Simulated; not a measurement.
## Liquid aqueous KCl at 333 K (171 atoms): a reference run and its variants

Density of this cell: 1.20 g/cm³. The cell holds 171 atoms: 53 O, 106 H, 6 K and 6 Cl. Cell: a = 12.480 Å, b = 12.480 Å, c = 12.480 Å, α = 90.0°, β = 90.0°, γ = 90.0°. 53 H2O, 6 K+, 6 Cl- placed at random, at 1.2 g/cm³; overlaps pushed apart, then 10 ps at 433 K with Joung-Cheatham ions (J. Phys. Chem. B 112, 9020 (2008)); SPC/E water (Berendsen, Grigera and Straatsma, J. Phys. Chem. 91, 6269 (1987)). Snapshot after 20 ps at 333 K and fixed volume. The starting density is a measured one.

Geometry: as built.

Reference run: Kohn-Sham DFT, PBE, PAW (set soft_2), plane waves, cutoff 420 eV, Γ point, fixed occupations.

- r.m.s. force component: 0.527 eV/Å
- pressure: -1.545 GPa
- gap (highest filled to lowest empty level): 3.813 eV
- SCF cycles: 9
- time: 24 s on 8 threads of Arm Neoverse V1, shared host

Variants, in no order:
A. k-mesh 2×2×2
B. rPW86 exchange with PBE correlation+rVV10
C. cutoff 600 eV
D. JTH PAW set (1380 eV)

**Question.** Rank the variants by how far their forces lie from the reference's, least first.

A, C, D, B.

```
                                     variant  Δ force, r.m.s. (meV/Å)  share of r.m.s. force (%)
                             A. k-mesh 2×2×2                    0.703                      0.133
                            C. cutoff 600 eV                     8.32                       1.58
                    D. JTH PAW set (1380 eV)                     25.6                       4.85
B. rPW86 exchange with PBE correlation+rVV10                     54.6                       10.4
```

[Logs are printed without paths, hosts, clocks, repeated set-up lines and the standing remarks that a program may print on its own settings, such as how far it seeks lower states.]

[Hosts, paths, dates, database ids (printed as entryN), source tags and the programs' standing remarks are cut or masked in the printed files.]
